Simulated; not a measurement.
# C (Fd-3m, 2 atoms in the cell) under uniaxial strain along [110], part 2 of 3

Aim: how do the optical modes of C (Fd-3m, 2 atoms in the cell) shift and split under this strain?

DFT PBE, scalar-relativistic, plane waves, PAW; PAW set soft_1.

So far. Step 3 (Tight relaxation): The forces vanish by symmetry and the pressure is 0.000 GPa, within the tolerances set. The cell now holds 5.70 Å³/atom.

### 4. Zone-centre response at rest

The modes at rest are the reference of the series, and the response to a field gives the dielectric tensor and the Born charges.

Input file input.yaml:

```yaml
crystal:
  lattice:
    - [0.0, 1.7858145694, 1.7858145694]
    - [1.7858145694, 0.0, 1.7858145694]
    - [1.7858145694, 1.7858145694, 0.0]
  atoms:
    - { symbol: C, position: [0.5, 0.5, 0.5] }
    - { symbol: C, position: [0.75, 0.75, 0.75] }
kpoints:
  mp_grid: { grid: [12, 12, 12] }
hamiltonian:
  xc: pbe
  pseudopotentials: { kind: paw, paw: { folder: soft_1 } }
scf:
  occupations: { method: fixed }
output:
  eigenvalues: true
phonons:
  method: dfpt
  dielectric: true
  rigid_motions: translations
```

Launch:

```sh
dft run input.yaml --threads 4 --pin off --max-ram 10240MiB --backend cpu --events-out ev --progress --plain --runs-dir out
```

Numbers of over 12 decimals in the logs are rounded to 6 here.

Log:

```text
[...]
Crystal: 2 atoms, lattice volume = 11.390 Å³
Basis set: ecut = 420 eV, 229 PW (Γ), exchange–correlation on 40×40×40 points (8 copies of the dense FFT grid, shifted against one another)
Bands: 8, of which v1, the nominal top of the filled ones, is band 4 counted from 1 (3 counted from 0)
Symmetry: 48 space group operations
k-points: 280 of 1728 (irreducible under 4 space group operations, time reversal used)
[...]
SCF iter   1: F=—  HF=-502.161659 eV  |F-HF|=—  |Δ(HF+E_count)|=         —  Δρ=1.38e-1  dr2=1.53e0  ethr=3.10e-3  ⟨swp⟩=3.9  Hψ=12901  notcnv=0  defer=468
[...]
SCF iter   7: F=-501.614732 eV  HF=-501.614732 eV  |F-HF|=1.88e-12  |Δ(HF+E_count)|=  9.37e-11  Δρ=7.52e-7  dr2=2.52e-11  ethr=1.25e-12  ⟨swp⟩=6.6  Hψ=11384  notcnv=0
SCF 1 converged in 7 iterations: F = -501.614732 eV  dr2 = 2.52e-11
[...]
NSCF: frozen V_eff on 1 k-points
DFPT response loops at Γ: preconditioner auto → none (the input reference at scf.mixing.eps_inf says where Resta's filter doesn't serve); β = 0.50; Broyden in place of MSR1
── the response to a field inside a basis, on 12×12×12 k-points: an SCF that follows is theirs, and a resumed run solves both again ──
Bands: 5, of which v1, the nominal top of the filled ones, is band 4 counted from 1 (3 counted from 0)
k-points: 182 of 1728 (irreducible under 12 space group operations)
[...]
Eigensolver: Dense (182 Hₖ)
SCF iter   1: F=—  HF=-501.616800 eV  |F-HF|=—  |Δ(HF+E_count)|=         —  Δρ=4.27e-4  dr2=2.69e-6  ethr=1.00e-1
[...]
SCF iter   3: F=-501.616805 eV  HF=-501.616805 eV  |F-HF|=2.80e-9  |Δ(HF+E_count)|=   1.48e-6  Δρ=8.95e-6  dr2=1.46e-9  ethr=8.14e-9
SCF 1 converged in 3 iterations: F = -501.616805 eV  dr2 = 1.46e-9
[...]
SCF converged after 7 iterations
Free energy (F): -501.614732 eV
[...]
Internal energy: -501.614732 eV  (E = F + TS)
E sigma→0 (E₀):  -501.614732 eV
Fermi energy:    13.272965 eV
[...]
--- Band table (eV; the first three rows and the last of 280) ---
[...]
--- Phonons (Γ-DFPT): 1 representative perturbation + reference, on 280 of 1728 k-points (Σ response iterations 3) ---
  k mesh reduced under 4 symmetry operations, with k and −k counted as one. Each operation leaves every solved perturbation unchanged. A smaller set is not considered because the run solves the response to a homogeneous field
  ASR residual: 2.232e-5 → 0.000e0 eV/Å²; symmetrization residual: 6.611e-14 eV/Å²
  ASR residual per site (eV/Å²): 2.23e-5 2.23e-5
  Γ frequencies (cm⁻¹): 0.00 0.00 0.00 1289.06 1289.06 1289.06
  ε∞ (high-frequency dielectric tensor):
        5.850564    -0.000000    -0.000000
       -0.000000     5.850564     0.000000
       -0.000000     0.000000     5.850564
  ε⁰ (static dielectric tensor: ions relaxed, cell fixed):
        5.850564    -0.000000    -0.000000
       -0.000000     5.850564     0.000000
       -0.000000     0.000000     5.850564
  ε⁰ − ε∞ (ionic part):
        0.000000    -0.000000    -0.000000
       -0.000000     0.000000     0.000000
       -0.000000     0.000000     0.000000
  softest optical mode at Γ: 1289.06 cm⁻¹; the repairs (sum rule, projections) moved no ω² at Γ by more than (0.71 cm⁻¹)²
  Born effective charges Z* (e; rows j = field, columns β = displacement):
    site 0:
        -0.00000   -0.00000    0.00000
         0.00000    0.00000   -0.00000
         0.00000    0.00000    0.00000
    site 1:
         0.00000    0.00000   -0.00000
        -0.00000   -0.00000    0.00000
        -0.00000   -0.00000   -0.00000
  Z* charge neutrality: 5.819e-4 e pre-enforcement
  solved inside a basis spanned on kpoints, on 12×12×12 k-points, its susceptibility summed on 16×16×16: ε∞ is read to err by 1.6e-2, Z* by 4.4e-3 e (field_mesh: kpoints solves on kpoints)
  optical modes at Γ without the LO–TO term, one row a degenerate level:
      ω (cm⁻¹)  modes    IR ((D/Å)²/amu)
       1289.06      3             0.0000
  optical modes at Γ + LO–TO along q̂ = [1.0000, 0.0000, 0.0000]:
      ω (cm⁻¹)  modes    IR ((D/Å)²/amu)
       1289.06      3             0.0000
  optical modes at Γ + LO–TO along q̂ = [0.0000, 1.0000, 0.0000]:
      ω (cm⁻¹)  modes    IR ((D/Å)²/amu)
       1289.06      3             0.0000
  optical modes at Γ + LO–TO along q̂ = [0.0000, 0.0000, 1.0000]:
      ω (cm⁻¹)  modes    IR ((D/Å)²/amu)
       1289.06      3             0.0000
```

The job ended after 14 s (4 threads of Intel Xeon at 2.50GHz (Skylake/Cascade Lake), shared host; peak memory 0.46 GiB).

Numbers from this step:

| Item | Value |
| --- | --- |
| sum-rule residual before enforcement | 2.23e-5 eV/Å² |
| miss of the charge sum rule | 5.82e-4 e |
| estimated error of the dielectric tensor | 0.01581 |
| estimated error of the Born charges | 0.004436 e |
| point group | m-3m |
| highest optical mode at the zone centre (no LO-TO term) | 1289 cm⁻¹ |
| lowest optical zone-centre mode | 1289 cm⁻¹ |
| mean high-frequency dielectric constant | 5.851 |
| largest Born charge (third of the trace) | 0 e |
| mean static dielectric constant | 5.851 |
| top of the zone-centre spectrum with the field | 1289 cm⁻¹ |

Patterns of degenerate modes are one choice out of their space. Modes at Γ:

```
mode  frequency (cm⁻¹)  symmetry
   1               0.0  acoustic
   2               0.0  acoustic
   3               0.0  acoustic
   4            1289.1       T2g
   5            1289.1       T2g
   6            1289.1       T2g
```

Displacements in mode 4 (1289.1 cm⁻¹), the largest set to 1:
```
C1   0.00  0.00 -1.00
C2   0.00  0.00  1.00
```

Optical modes at the zone centre, without and with the macroscopic field of the longitudinal modes; each column is sorted by frequency, so a row need not hold one and the same mode. Modes with and without the field, by row:

```
rank among optical modes  no field (cm⁻¹)  q along (1, 0, 0) (cm⁻¹)
                       1             1289                      1289
                       2             1289                      1289
                       3             1289                      1289
```

The Born charge (rows field, columns displacement) vanishes on all sites.

High-frequency dielectric tensor:

```
5.85 0.00 0.00
0.00 5.85 0.00
0.00 0.00 5.85
```

Static dielectric tensor (ions relaxed, fixed cell):

```
5.85 0.00 0.00
0.00 5.85 0.00
0.00 0.00 5.85
```

Before it was imposed, the acoustic sum rule was missed by 2.2e-5 eV/Å² and the charge sum rule by 5.8e-4 e. Small misses are needed for a sound result but don't prove that mesh and cutoff are converged. The lowest optical mode is real, 1289 cm⁻¹.

### 5. A member of the series: uniaxial strain of +4 % along [110]

The cell takes a uniaxial strain of +4 % along [110]. The strained length and the angles are held, while the rest of the cell and the atoms relax.

input.yaml, the sections that differ from step 4:

```yaml
crystal:
  lattice:
    - [0.036130036, 1.8211171162, 1.779796618]
    - [1.8211171162, 0.036130036, 1.779796618]
    - [1.8572471522, 1.8572471522, 0.0]
  atoms:
    - { symbol: C, position: [0.5001843687, 0.5001843687, 0.4998156313] }
    - { symbol: C, position: [0.7498156313, 0.7498156313, 0.7501843687] }
  conventional_axes: [[0, 0, 1], [1, -1, 0], [1, 1, -1]]
output:
  forces: true
  stress: true
  eigenvalues: true
relax:
  adjacent_minimum: "off"
  f_tol: 0.001
  max_steps: 60
  cell: { stress_tol: 0.01, fix: [a, angles] }
# kpoints, hamiltonian, scf: as in step 4
# phonons: removed
```

Log:

```text
[...]
Crystal: 2 atoms, lattice volume = 11.801 Å³
Basis set: ecut = 420 eV, 245 PW (Γ), exchange–correlation on 36×36×36 points (8 copies of the dense FFT grid, shifted against one another)
Bands: 8, of which v1, the nominal top of the filled ones, is band 4 counted from 1 (3 counted from 0)
Symmetry: 8 space group operations
[...]
k-points: 280 of 1728
[...]
--- Band table (eV; the first three rows and the last of 280) ---
[...]
--- Relaxed structure (5 steps of the walk, 5 accepted, 2 SCFs on fresh bases) ---
[...]
cell:  # Å, volume = 11.7858 Å³
    - [0.036292, 1.820956, 1.777881]
    - [1.820956, 0.036292, 1.777881]
    - [1.8572471522, 1.8572471522, 0.0]
  atoms:
    - { symbol: C, position: [0.500190, 0.500190, 0.499810] }
    - { symbol: C, position: [0.749810, 0.749810, 0.750190] }
[key lines of the parts left out:]
SCF converged after 3 iterations
Free energy (F): -501.555919 eV
Fermi energy:    12.864435 eV
P = ⅓ Tr σ = -13.2465 GPa (-132.465 kbar)
```

Elapsed: 11 s, on 4 threads; peak memory 0.33 GiB.

The steps of the relaxation:

```
step  energy less that of the first step (eV)  largest force component (eV/Å)  pressure (GPa)  volume (Å³)
   1                                   0.0000                          0.0017          -13.73        11.80
   2                                  -0.0001                          0.0018          -13.36        11.79
   3                                  -0.0001                          0.0033          -13.27        11.79
   4                                  -0.0001                          0.0001          -13.25        11.79
  5*                                   0.0000                          0.0001          -13.25        11.79
   6                                   0.0000                          0.0000          -13.25        11.79
  7*                                   0.0000                          0.0000          -13.25        11.79
```

Relaxation steps marked * repeat the geometry before them on a plane-wave basis chosen anew for their cell, so energy and pressure can jump there.

Forces are held to the 8 operations that the run works with; a distortion that breaks them can't arise in this run.

```csv
"conventional cell, symmetrised",before,after,change
a (Å),2.524,2.524,-0.0 %
b (Å),2.627,2.627,+0.0 %
c (Å),3.560,3.556,-0.1 %
volume (Å³/atom),5.90,5.89,-0.1 %
```

Final coordinates:

```xyz
2
Lattice="0.0363 1.8210 1.7779 1.8210 0.0363 1.7779 1.8572 1.8572 0.0000" Properties=species:S:1:pos:R:3 pbc="T T T"
C     1.8572    1.8572    1.7786
C     2.7859    2.7859    2.6661
```

This step gave:

- pressure: -13.25 GPa
- gap on the k-mesh: 3.335 eV
- volume per atom: 5.893 Å³

The largest force component left is 0.012 meV/Å.

### 6. Zone-centre modes of the member: uniaxial strain of +4 % along [110]

The zone-centre modes follow for uniaxial strain of +4 % along [110].

input.yaml, the sections that differ from step 5:

```yaml
crystal:
  lattice:
    - [0.0362915187, 1.8209556335, 1.7778807894]
    - [1.8209556335, 0.0362915187, 1.7778807894]
    - [1.8572471522, 1.8572471522, 0.0]
  atoms:
    - { symbol: C, position: [0.5001898287, 0.5001898287, 0.4998101713] }
    - { symbol: C, position: [0.7498101713, 0.7498101713, 0.7501898287] }
output:
  eigenvalues: true
phonons:
  method: dfpt
# kpoints, hamiltonian, scf: as in step 5
# relax: removed
```

Log:

```text
zone centre: on kpoints.mp_grid the ground state, and the responses unless they are solved on pairs of k-points, stand on 476 of the mesh's 1728 k-points, reduced under 2 symmetry operations, with k and −k counted as one. Each operation leaves every solved displacement unchanged or reverses it
[...]
Crystal: 2 atoms, lattice volume = 11.786 Å³
Basis set: ecut = 420 eV, 245 PW (Γ), exchange–correlation on 40×40×40 points (8 copies of the dense FFT grid, shifted against one another)
Bands: 8, of which v1, the nominal top of the filled ones, is band 4 counted from 1 (3 counted from 0)
Symmetry: 8 space group operations
k-points: 476 of 1728 (irreducible under 2 space group operations, time reversal used)
[...]
SCF iter   1: F=—  HF=-502.051870 eV  |F-HF|=—  |Δ(HF+E_count)|=         —  Δρ=1.30e-1  dr2=1.42e0  ethr=3.10e-3  ⟨swp⟩=3.9  Hψ=21722  notcnv=0  defer=871
[...]
SCF iter   7: F=-501.555919 eV  HF=-501.555919 eV  |F-HF|=9.09e-13  |Δ(HF+E_count)|=  2.70e-10  Δρ=6.05e-7  dr2=1.74e-11  ethr=1.25e-12  ⟨swp⟩=7.2  Hψ=20136  notcnv=0
SCF 1 converged in 7 iterations: F = -501.555919 eV  dr2 = 1.74e-11
[...]
SCF converged after 7 iterations
Free energy (F): -501.555919 eV
[...]
Internal energy: -501.555919 eV  (E = F + TS)
E sigma→0 (E₀):  -501.555919 eV
Fermi energy:    12.864432 eV
[...]
--- Band table (eV; the first three rows and the last of 476) ---
[...]
--- Phonons (Γ-DFPT): 2 representative perturbations + reference, on 476 of 1728 k-points (Σ response iterations 6) ---
[...]
ASR residual: 2.505e-5 → 0.000e0 eV/Å²; symmetrization residual: 1.364e-13 eV/Å²
  ASR residual per site (eV/Å²): 2.50e-5 2.50e-5
  Γ frequencies (cm⁻¹): 0.00 0.00 0.00 1180.43 1257.63 1294.43
  non-analytic LO–TO correction: not included (Born effective charges unavailable; polar crystals: no LO–TO splitting at Γ)
```

The job ended after 7.9 s (4 threads; peak memory 0.43 GiB).

Numbers from this step:

- sum-rule residual before enforcement: 2.50e-5 eV/Å²
- point group: mmm
- highest optical mode at the zone centre (no LO-TO term): 1294 cm⁻¹
- lowest optical zone-centre mode: 1180 cm⁻¹

Patterns of degenerate modes are one choice out of their space. Modes at Γ:

| mode | frequency (cm⁻¹) | symmetry |
| --- | --- | --- |
| 1 | 0.0 | acoustic |
| 2 | 0.0 | acoustic |
| 3 | 0.0 | acoustic |
| 4 | 1180.4 | B3g |
| 5 | 1257.6 | Ag |
| 6 | 1294.4 | B2g |

Displacements in mode 4 (1180.4 cm⁻¹), the largest set to 1:
```
C1   1.00  1.00  0.00
C2  -1.00 -1.00  0.00
```

Displacements in mode 6 (1294.4 cm⁻¹), the largest set to 1:
```
C1   1.00 -1.00  0.00
C2  -1.00  1.00  0.00
```

The lowest optical mode is real, 1180 cm⁻¹, and the highest lies at 1294.4 cm⁻¹.

### 7. A member of the series: uniaxial strain of -4 % along [110]

The cell takes a uniaxial strain of -4 % along [110]. The strained length and the angles are held, while the rest of the cell and the atoms relax.

input.yaml, the sections that differ from step 6:

```yaml
crystal:
  lattice:
    - [-0.036008958, 1.7503909446, 1.792269003]
    - [1.7503909446, -0.036008958, 1.792269003]
    - [1.7143819866, 1.7143819866, 0.0]
  atoms:
    - { symbol: C, position: [0.4995626836, 0.4995626836, 0.5004373164] }
    - { symbol: C, position: [0.7504373164, 0.7504373164, 0.7495626836] }
  conventional_axes: [[0, 0, 1], [1, -1, 0], [1, 1, -1]]
output:
  forces: true
  stress: true
  eigenvalues: true
relax:
  adjacent_minimum: "off"
  f_tol: 0.001
  max_steps: 60
  cell: { stress_tol: 0.01, fix: [a, angles] }
# kpoints, hamiltonian, scf: as in step 6
# phonons: removed
```

Log:

```text
[...]
Crystal: 2 atoms, lattice volume = 10.978 Å³
Basis set: ecut = 420 eV, 213 PW (Γ), exchange–correlation on 36×36×36 points (8 copies of the dense FFT grid, shifted against one another)
Bands: 8, of which v1, the nominal top of the filled ones, is band 4 counted from 1 (3 counted from 0)
Symmetry: 8 space group operations
[...]
k-points: 280 of 1728
[...]
--- Band table (eV; the first three rows and the last of 280) ---
[...]
--- Relaxed structure (6 steps of the walk, 6 accepted, 2 SCFs on fresh bases) ---
[...]
cell:  # Å, volume = 10.9925 Å³
    - [-0.036073, 1.750455, 1.794525]
    - [1.750455, -0.036073, 1.794525]
    - [1.714382, 1.714382, 0.0]
  atoms:
    - { symbol: C, position: [0.499361, 0.499361, 0.500639] }
    - { symbol: C, position: [0.750639, 0.750639, 0.749361] }
[key lines of the parts left out:]
SCF converged after 4 iterations
Free energy (F): -501.544666 eV
Fermi energy:    14.179560 eV
P = ⅓ Tr σ = 17.0515 GPa (170.515 kbar)
```

It took 9.7 s on 4 threads; peak memory 0.34 GiB; 32 s of CPU time.

Relaxation path:

| step | energy less that of the first step (eV) | largest force component (eV/Å) | pressure (GPa) | volume (Å³) |
| --- | --- | --- | --- | --- |
| 1 | 0.0000 | 0.0594 | 17.75 | 10.98 |
| 2 | 0.0000 | 0.0321 | 17.19 | 10.99 |
| 3 | 0.0000 | 0.0045 | 16.98 | 10.99 |
| 4 | -0.0001 | 0.0006 | 17.06 | 10.99 |
| 5 | -0.0001 | 0.0001 | 17.06 | 10.99 |
| 6* | -0.0001 | 0.0001 | 17.07 | 10.99 |
| 7 | -0.0001 | 0.0000 | 17.05 | 10.99 |
| 8* | -0.0001 | 0.0000 | 17.05 | 10.99 |

Relaxation steps marked * repeat the geometry before them on a plane-wave basis chosen anew for their cell, so energy and pressure can jump there.

The run keeps the 8 symmetry operations that it works with, so distortions that break them were not tested.

```
conventional cell, symmetrised  before  after  change
                         a (Å)   2.425  2.425  -0.0 %
                         b (Å)   2.526  2.527  +0.0 %
                         c (Å)   3.585  3.589  +0.1 %
              volume (Å³/atom)    5.49   5.50  +0.1 %
```

Final coordinates:

```cif
data_structure
_symmetry_space_group_name_H-M 'P 1'
_symmetry_Int_Tables_number 1
_cell_length_a 2.5071
_cell_length_b 2.5071
_cell_length_c 2.4245
_cell_angle_alpha 61.084
_cell_angle_beta 61.084
_cell_angle_gamma 60.513
_cell_volume 10.99
loop_
_atom_site_label
_atom_site_type_symbol
_atom_site_fract_x
_atom_site_fract_y
_atom_site_fract_z
_atom_site_occupancy
C1 C 0.49936 0.49936 0.50064 1
C2 C 0.75064 0.75064 0.74936 1
```

This step gave:

| Quantity | Value |
| --- | --- |
| pressure | 17.05 GPa |
| gap on the k-mesh | 3.797 eV |
| volume per atom | 5.496 Å³ |

The largest force component left is 0.0097 meV/Å.

(Part 2 of 3 ends here.)

[Logs are printed without paths, hosts, clocks, repeated set-up lines and the standing remarks that a program may print on its own settings, such as how far it seeks lower states.]

[Hosts, paths, dates, database ids (printed as entryN), source tags and the programs' standing remarks are cut or masked in the printed files.]
